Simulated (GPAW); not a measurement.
# O K ELNES/XANES of NaHO (P2_1) from DFT, part 2 of 2

Aim: the near-edge shape at the O K edge of NaHO (P2_1), and what the core hole does to it.

GPAW 26.7.0; X-ray absorption from dipole matrix elements to empty bands, plane-wave PAW LDA.

So far. Step 2 (The field without a hole): The mesh shows a gap of 3.42 eV, so the hole is first treated in a charged cell, without the excited electron. Step 3 (Spectrum without a core hole, O atom 3): Main maxima below 24 eV (height): 4.2 eV (1.34), 6.9 eV (2.46), 13.2 eV (1.03) and 20.9 eV (1.11). A K edge sees empty p states on the absorber.

## 5. Spectrum with FCH, O atom 3

The holes are 6.3 Å apart. In GPAW the data set carries the hole's charge, so charge=0 means a charged cell and charge=-1 a neutral one. The excited electron is left out and a uniform background balances the charge. After the field has converged, empty bands are computed with the density fixed and the dipole matrix elements are summed.

Contents of xas.py:

```python
import numpy as np
from ase import Atoms
from ase.parallel import parprint, paropen
from gpaw import GPAW, PW, FermiDirac, Mixer, MixerDif, setup_paths
from gpaw.test import gen
setup_paths.insert(0, '.')
gen('O', name='fch1s', xcname='LDA', corehole=(1, 0, 1), write_xml=True)
from gpaw.mpi import world
world.barrier()

atoms = Atoms('Na8O8H8',
    cell=[[-1.85124672, 3.3464428, -5.05565968],
     [1.85124672, 3.3464428, 5.05565968],
     [5.00049323, 0, -5.05565968]],
    scaled_positions=[[0.76457256, 0.53203079, 0.0730774],
     [0.26457256, 0.03203079, 0.0730774],
     [0.51457256, 0.78203079, 0.5730774],
     [0.01457256, 0.28203079, 0.5730774],
     [0.28203079, 0.51457256, 0.9269226],
     [0.78203079, 0.01457256, 0.9269226],
     [0.03203079, 0.76457256, 0.4269226],
     [0.53203079, 0.26457256, 0.4269226],
     [0.91855053, 0.35525218, 0.1979775],
     [0.41855053, 0.85525218, 0.1979775],
     [0.66855053, 0.60525218, 0.6979775],
     [0.16855053, 0.10525219, 0.6979775],
     [0.10525218, 0.66855053, 0.8020225],
     [0.60525218, 0.16855052, 0.8020225],
     [0.85525218, 0.91855053, 0.3020225],
     [0.35525218, 0.41855052, 0.3020225],
     [0.0603409, 0.36921304, 0.23232835],
     [0.5603409, 0.86921304, 0.23232835],
     [0.8103409, 0.61921304, 0.73232835],
     [0.3103409, 0.11921304, 0.73232835],
     [0.11921304, 0.8103409, 0.76767165],
     [0.61921304, 0.3103409, 0.76767165],
     [0.86921304, 0.0603409, 0.26767165],
     [0.36921304, 0.5603409, 0.26767165]],
    pbc=True)
atoms.calc = calc = GPAW(legacy_gpaw=True, mode=PW(500), xc='LDA', setups={8: 'fch1s'},
    kpts={'size': (3, 3, 3), 'gamma': True}, occupations=FermiDirac(0.02),
    charge=0, mixer=Mixer(0.1, 5, 50), maxiter=150,
    convergence={'density': 0.0001}, txt='scf.txt')
energy = atoms.get_potential_energy() + calc.get_reference_energy()
ef = calc.get_fermi_level()
out = dict(energy=energy, fermi=ef, forces=atoms.get_forces().tolist())
parprint(f'all-electron energy {energy:.4f} eV, Fermi level {ef:.4f} eV')
ev = np.array([[calc.get_eigenvalues(k, s) for k in range(len(calc.get_ibz_k_points()))] for s in range(calc.get_number_of_spins())])
out['homo'], out['lumo'], out['counts'] = ev[ev < ef].max(), ev[ev > ef].min(), sorted(set((ev < ef).sum((0, 2)).tolist()))
out['filled'] = (ev[:, 0] < ef).sum(1).tolist()

from ase.units import Ha
from gpaw.xas import dipole_matrix_elements
nb = int(calc.get_number_of_electrons() / 2) + 141
top, nb = nb, nb + 8 + nb // 12
nscf = calc.fixed_density(kpts={'size': (4, 4, 3), 'gamma': True}, nbands=nb,
    convergence={'bands': top, 'eigenstates': 1e-5}, maxiter=60, txt='nscf.txt')
cell = atoms.cell.array
ops = [cell.T @ U.T @ np.linalg.inv(cell.T) for U in nscf.wfs.kd.symmetry.op_scc]
filled = [56]  # bands filled in the ground state, by spin
E = np.arange(-6, 34, 0.1)
fwhm = np.interp(E, [4, 25], [0.9, 3.5])
Y, X, zero, highest = 0, 0, 1e9, 1e9
for spin in range(nscf.get_number_of_spins()):
    wfs = nscf.wfs
    A = dipole_matrix_elements(wfs.setups[8])
    eps = np.zeros((wfs.kd.nibzkpts, nb))
    d = np.zeros((3, A.shape[1], wfs.kd.nibzkpts, nb), complex)
    for kpt in wfs.kpt_u:
        if kpt.s == spin and 8 in kpt.P_ani:
            eps[kpt.k] = kpt.eps_n * Ha
            d[:, :, kpt.k] = (kpt.weight * wfs.nspins / 2) ** 0.5 * np.inner(A, kpt.P_ani[8])
    world.sum(eps)
    world.sum(d)
    T = np.einsum('amkn,bmkn->abkn', d, d.conj()).real
    T = sum(np.einsum('ai,ijkn,bj->abkn', R, T, R) for R in ops) / len(ops)
    empty = np.ones_like(eps, bool) & (np.arange(nb) >= filled[spin])
    zero, highest = min(zero, eps[empty].min()), min(highest, eps[:, top - 1].min())
    lines = [(eps, T, empty)] if spin == 0 else lines + [(eps, T, empty)]
for eps, T, empty in lines:
    f = np.einsum('aakn->akn', T).reshape(3, -1)
    x = eps.ravel() - zero
    w = np.interp(x, E, fwhm) / 2.35482
    g = np.exp(-0.5 * ((E[:, None] - x) / w) ** 2) / (w * (2 * np.pi) ** 0.5)
    Y = Y + (f * empty.ravel()) @ g.T
    X = X + (f * ~empty.ravel()) @ g.T
out.update(E=E.round(2).tolist(), xas=Y.tolist(), xes=X.tolist(), zero=zero, valid=highest - zero, nk=len(eps), nb=nb)
for i in range(0, len(E), 10):
    parprint(f'{E[i]:7.2f}', *(f'{v:10.3e}' for v in Y[:, i]))
import json
with paropen('out.json', 'w') as f:
    json.dump(out, f)
```

On the command line:

```bash
$ OMP_NUM_THREADS=1 mpirun -n 4 gpaw python xas.py
```

Numbers of over 12 decimals in the logs are rounded to 6 here.

The log of the run:

```text
Input parameters:
  convergence: {density: 0.0001}
  kpts: {gamma: True,
         size: (3, 3, 3)}
  maxiter: 150
  mixer: {backend: pulay,
          beta: 0.1,
          method: separate,
          nmaxold: 5,
          weight: 50}
  mode: {ecut: 500.0,
         name: pw}
  occupations: {fixmagmom: False,
                name: fermi-dirac,
                width: 0.02}
  setups: {8: fch1s}

Initialize ...

[... PAW data sets ...]

Reference energy: -50959.297842  # eV

Spin-paired calculation

[... convergence settings ...]
Symmetries present (total): 1
  [... symmetry matrices ...]

27 k-points: 3 x 3 x 3 Monkhorst-Pack grid
14 k-points in the irreducible part of the Brillouin zone
       k-points in crystal coordinates                weights
   0:     0.00000000    0.00000000    0.00000000          1/27
   1:     0.00000000    0.00000000    0.33333333          2/27
   2:     0.00000000    0.33333333   -0.33333333          2/27
   3:     0.00000000    0.33333333    0.00000000          2/27
   4:     0.00000000    0.33333333    0.33333333          2/27
   5:     0.33333333   -0.33333333   -0.33333333          2/27
   6:     0.33333333   -0.33333333    0.00000000          2/27
   7:     0.33333333   -0.33333333    0.33333333          2/27
   8:     0.33333333    0.00000000   -0.33333333          2/27
   9:     0.33333333    0.00000000    0.00000000          2/27
          ...
  13:     0.33333333    0.33333333    0.33333333          2/27

Wave functions: Plane wave expansion
  Cutoff energy: 500.000 eV
  Number of coefficients (min, max): 5856, 5902
  Pulay-stress correction: 0.000000 eV/Ang^3 (de/decut=0.000000)
  Using FFTW library
  Wavefunction extrapolation:
    Improved wavefunction reuse through dual PAW basis

Occupation numbers: Fermi-Dirac:
  width: 0.0200  # eV

Eigensolver
   Davidson(niter=2)

Densities:
  Coarse grid: 35*35*40 grid
  Fine grid: 70*70*80 grid
  Total Charge: 1.000000

Density mixing:
  Method: separate
  Backend: pulay
  Linear mixing parameter: 0.1
  old densities: 5
  Width of damping distribution: 1.1
  Damping of long wavelength oscillations: 50

[... Hamiltonian set-up ...]
Number of atoms: 24
Number of atomic orbitals: 96
Number of bands in calculation: 72
Number of valence electrons: 112
Bands to converge: occupied

... initialized

Initializing position-dependent things.

Density initialized from atomic densities
Creating initial wave functions:
  72 bands from LCAO basis set

              O
               H  Na
               O
            HH        H
          Na O    Na O

        NaO     NaO
             Na   H  Na

         H      OH
                 O

                 Na

Atomic positions and initial magnetic moments

Positions:
   0 Na    -0.065069    4.339009   -1.545107    ( 0.0000,  0.0000,  0.0000)
   1 Na    -0.065069    0.992566   -1.545107    ( 0.0000,  0.0000,  0.0000)
   2 Na     3.360801    4.339009   -1.545107    ( 0.0000,  0.0000,  0.0000)
   3 Na     3.360801    0.992566   -1.545107    ( 0.0000,  0.0000,  0.0000)
   4 Na     5.065562    2.665788   -3.510553    ( 0.0000,  0.0000,  0.0000)
   5 Na     3.214316    2.665788   -8.566213    ( 0.0000,  0.0000,  0.0000)
   6 Na     3.490939    2.665788    1.545107    ( 0.0000,  0.0000,  0.0000)
[...]
21 H      3.266938    3.110699   -5.442639    ( 0.0000,  0.0000,  0.0000)
  22 H     -0.158932    3.110699   -5.442639    ( 0.0000,  0.0000,  0.0000)
  23 H      1.692315    3.110699   -0.386979    ( 0.0000,  0.0000,  0.0000)

Unit cell:
           periodic     x           y           z      points  spacing
  1. axis:    yes   -1.851247    3.346443   -5.055660    35     0.1576
  2. axis:    yes    1.851247    3.346443    5.055660    35     0.1576
  3. axis:    yes    5.000493    0.000000   -5.055660    40     0.1608

  Lengths:   6.339203   6.339203   7.110881
  Angles:  111.202023  68.797977 116.273121

Effective grid spacing dv^(1/3) = 0.1679

iter:   1  -147.128076
iter:   2  -142.071540   -1.06  -1.00
iter:   3  -136.040839   -1.01  -1.10
iter:   4  -135.379623   -1.88  -1.35
iter:   5  -135.236716   -2.12  -1.55
iter:   6  -135.153888   -2.37  -2.10
iter:   7  -135.140603   -3.83  -2.41
iter:   8  -135.146157c  -3.42  -2.60
iter:   9  -135.137243c  -3.58  -2.67
iter:  10  -135.137098c  -5.44  -3.24
iter:  11  -135.137088c  -5.13  -3.39
iter:  12  -135.137004c  -5.41  -3.61
iter:  13  -135.137017c  -5.97  -3.78
iter:  14  -135.136994c  -6.23  -3.91
iter:  15  -135.136992c  -7.04  -4.30c
iter:  16  -135.136992c  -8.30c -4.67c

Converged after 16 iterations.

Dipole moment: (-1.024058, -1.334092, 0.443594) |e|*Ang

Energy contributions relative to reference atoms: (reference = -50959.297842)

Kinetic:       +106.329027
Potential:     -118.566523
External:        +0.000000
XC:            -122.830991
Entropy (-ST):   -0.000000
Local:           -0.068505
SIC:             +0.000000
--------------------------
Free energy:   -135.136992
Extrapolated:  -135.136992

Showing only first 2 kpts
 Kpt  Band  Eigenvalues  Occupancy
  0    54      0.05648    2.00000
  0    55      0.17920    2.00000
  0    56      3.00910    0.00000
  0    57      6.16375    0.00000

  1    54      0.05840    2.00000
  1    55      0.17409    2.00000
  1    56      3.65897    0.00000
[...]
Fermi level: 0.66195

Gap: 2.830 eV
Transition (v -> c):
  (s=0, k=0, n=55, [0.00, 0.00, 0.00]) -> (s=0, k=0, n=56, [0.00, 0.00, 0.00])
No difference between direct/indirect transitions

Forces in eV/Ang:
  0 Na   -0.21485    0.05117    0.73319
  1 Na   -0.34011    0.01411   -0.19728
  2 Na    0.27556    0.05010   -0.07015
  3 Na    0.30162    0.01140   -0.41948
  4 Na   -0.65809    0.57275    0.24220
  5 Na   -0.62312   -0.48320    0.22693
  6 Na    0.65398    0.59558    0.09950
[...]
21 H     0.08683    0.49216    0.73459
 22 H    -0.04937   -0.16954   -0.13173
 23 H     0.05663    0.91835    0.71530
Scalar-relativistic atomic LDA calculation for O (Oxygen, Z=8)
Core hole in 1s state (1s occupation: 1.0)
300 radial gridpoints.
|------------------------------------------------|
|------------------------------------------------|
[... the atom generator's iteration count ...]

Energy contributions:
-------------------------
Kinetic:      +54.046737
XC:            -5.876031
Potential:   -102.458324
-------------------------
Total:        -54.287618

state      eigenvalue         ekin         rmax
-----------------------------------------------
1s^1.0 :   -21.731873    30.611423        0.127
2s^2.0 :    -1.594915     4.066245        0.801
2p^4.0 :    -1.067100     3.825706        0.682
-----------------------------------------------
(units: Bohr and Hartree)

Generating PAW setup
Kinetic energy of the core from tauc = 30.636371
Cutoffs:
rc(s)=1.300
rc(p)=1.130
rc(d)=1.170
rc(vbar)=1.300
rc(comp)=1.260
rc(nct)=1.300

Kinetic energy of the core states: 30.611423
Charge: 1.0
Core electrons: 1.0
Valence electrons: 6.0
Pseudo-core charge: 0.000198
Shape function alpha=6.299
Pseudo-electron charge 5.280306
state    eigenvalue         norm
--------------------------------
2s(2) :    -1.594915     1.065643
*s    :    -0.594915
2p(4) :    -1.067100     0.787205
*p    :    -0.067100
*d    :     0.000000
--------------------------------

Diagonalizing with gridspacing h=0.050

state   all-electron     PAW
-------------------------------
2s:      -1.594915    -1.596334
2p:      -1.067100    -1.073375
*d:                   -0.060686
*f:                   -0.013559
-------------------------------
all-electron energy -51094.4348 eV, Fermi level 0.6620 eV
[...]
31.00  3.581e-05  4.946e-05  3.671e-05
  32.00  3.896e-05  5.000e-05  3.925e-05
  33.00  4.092e-05  4.741e-05  3.870e-05
```

It took 4.6 min on 4 MPI ranks of Arm Neoverse V2, shared host; peak memory 0.66 GiB; 18 min of CPU time.

The O K spectrum, O atom 3, full core hole (charged cell) (energy from the lowest empty level; intensity scaled to a mean of 1 over the first 20 eV; polarised curves are means over the symmetry-equivalent atoms):

```csv
E (eV),isotropic,ε ∥ x,ε ∥ y,ε ∥ z
-2.00,0.00,0.00,0.00,0.00
-1.25,0.00,0.00,0.00,0.00
-0.50,0.01,0.00,0.00,0.01
0.25,0.12,0.01,0.07,0.27
1.00,0.59,0.04,0.36,1.37
1.75,0.78,0.13,0.54,1.67
2.50,1.10,0.80,1.27,1.21
3.25,1.77,1.51,1.88,1.92
4.00,2.36,1.91,1.89,3.29
4.75,2.00,1.30,1.77,2.93
5.50,2.20,0.98,2.93,2.69
6.25,1.84,1.29,2.31,1.92
7.00,1.22,1.29,1.18,1.20
7.75,0.80,0.81,0.96,0.62
8.50,0.59,0.58,0.76,0.43
9.25,0.51,0.56,0.54,0.44
10.00,0.53,0.70,0.38,0.53
10.75,0.64,0.85,0.39,0.68
11.50,0.72,0.93,0.49,0.74
12.25,0.83,1.00,0.64,0.86
13.00,0.95,0.98,0.82,1.04
13.75,0.91,0.84,0.85,1.03
14.50,0.76,0.66,0.74,0.89
15.25,0.67,0.59,0.64,0.80
16.00,0.64,0.61,0.58,0.74
16.75,0.64,0.68,0.58,0.67
17.50,0.71,0.81,0.67,0.64
18.25,0.84,0.98,0.85,0.70
19.00,0.99,1.11,1.02,0.84
19.75,1.08,1.15,1.10,0.98
20.50,1.07,1.09,1.05,1.07
21.25,1.00,0.97,0.95,1.09
22.00,0.91,0.81,0.86,1.06
22.75,0.84,0.67,0.81,1.04
23.50,0.80,0.58,0.78,1.04
24.25,0.77,0.54,0.74,1.02
25.00,0.73,0.53,0.69,0.97
25.75,0.68,0.53,0.63,0.87
26.50,0.61,0.51,0.57,0.76
27.25,0.55,0.47,0.53,0.65
28.00,0.51,0.44,0.52,0.55
28.75,0.49,0.43,0.55,0.50
29.50,0.51,0.44,0.61,0.48
30.25,0.55,0.48,0.67,0.49
31.00,0.59,0.52,0.71,0.53
31.75,0.61,0.55,0.72,0.56
```

Main maxima below 24 eV (height): 1.5 eV (0.88), 4.0 eV (2.36), 5.5 eV (2.20), 13.2 eV (0.96) and 20.1 eV (1.09). 

The hole costs E(hole) − E(ground) = 532.22 eV, and the lowest empty level of the hole cell on the spectrum's mesh lies at 3.01 eV, which puts the zero at 535.23 eV. One term is added: -8.83 eV, since the hole is spin-paired here and a spin-polarised one costs that much less in the free atom (computed apart). The photon energy is then 526.40 eV. The functional and the charged cell's background leave an error in such absolute values: in the free atom LDA prices this hole 4.1 eV below PBE (computed apart), and PBE is itself good to a few eV.

## 6. What the core hole does

Both curves are counted from their own zero, so only the shift of weight within the empty states shows.

```csv
E (eV),no hole,FCH
-2.0,0.00,0.00
-1.0,0.00,0.00
0.0,0.01,0.05
1.0,0.16,0.59
2.0,0.39,0.67
3.0,0.69,1.65
4.0,1.28,2.36
5.0,1.12,2.05
6.0,2.04,2.04
7.0,2.45,1.22
8.0,1.77,0.71
9.0,1.05,0.53
10.0,0.89,0.53
11.0,0.88,0.67
12.0,0.88,0.79
13.0,1.02,0.95
14.0,0.97,0.86
15.0,0.84,0.69
16.0,0.76,0.64
17.0,0.68,0.66
18.0,0.72,0.79
19.0,0.89,0.99
20.0,1.06,1.08
21.0,1.11,1.03
22.0,1.05,0.91
23.0,0.97,0.82
24.0,0.93,0.78
25.0,0.89,0.73
26.0,0.82,0.66
27.0,0.71,0.57
28.0,0.60,0.51
29.0,0.55,0.50
30.0,0.56,0.53
31.0,0.61,0.59
32.0,0.66,0.61
```

With each curve scaled to its own mean, the area from −2 to 6 eV with the hole is 8.4 against 4.5, and the centre of weight from −1 to 20 eV moves by -1.0 eV: the hole pulls the absorber's empty states down.

## 7. Results

```
absorber and edge                               : O K, atom 3 of the ground-state input (counted from 1)
surroundings                                    : 1 H at 0.97 Å, 3 Na at 2.30 to 2.38 Å and 2 Na at 2.46 to 2.49 Å (6-fold, site symmetry 1)
highest intensity below 16 eV                   : 4.0 eV above the zero, height 2.36
photon energy of the zero, with the added terms : 526.4 eV (raw 535.2 eV; LDA puts this hole about 4 eV below PBE, itself good to a few eV)
```

The O K edge of atom 3, with 1 H at 0.97 Å, 3 Na at 2.30 to 2.38 Å and 2 Na at 2.46 to 2.49 Å (6-fold, site symmetry 1), has its highest intensity of the first 16 eV at 4.0 eV above the zero, near 530 eV in photon energy (LDA puts this hole about 4 eV below PBE, itself good to a few eV), 2.4 times the mean level of the first 20 eV (Gaussian full width 0.9 eV up to 4 eV, rising linearly to 3.5 eV at 25 eV). With each curve scaled to its own mean, the area from −2 to 6 eV with the hole is 8.4 against 4.5, and the centre of weight from −1 to 20 eV moves by -1.0 eV: the hole pulls the absorber's empty states down. At the O K edge of atom 3 polarisation matters most near 5.6 eV, where the curves differ by 2.0 on this scale. The holes are only 6.3 Å apart, so the shape is probably not converged with cell size; no larger cell was run here. The mesh is coarse (0.33 Å⁻¹ between points), so small maxima may be mesh ripples. The structure is a computed Materials Project entry and may be a hypothetical form.

[Banner, clock and machine lines of the logs are left out without a mark of their own.]

[Logs are printed without paths, hosts, clocks, repeated set-up lines and the standing remarks that a program may print on its own settings, such as how far it seeks lower states.]

[Hosts, paths, dates, database ids (printed as entryN), source tags and the programs' standing remarks are cut or masked in the printed files.]

[Lists of maxima count a maximum above −3 eV only where it reaches 4 % of the highest in the window and stands out from its surroundings by 2 % of it (1.5 % where it reaches 55 %); shoulders and weaker maxima are passed over, and of the rest the first, up to two pre-edge ones and the few strongest are named.]
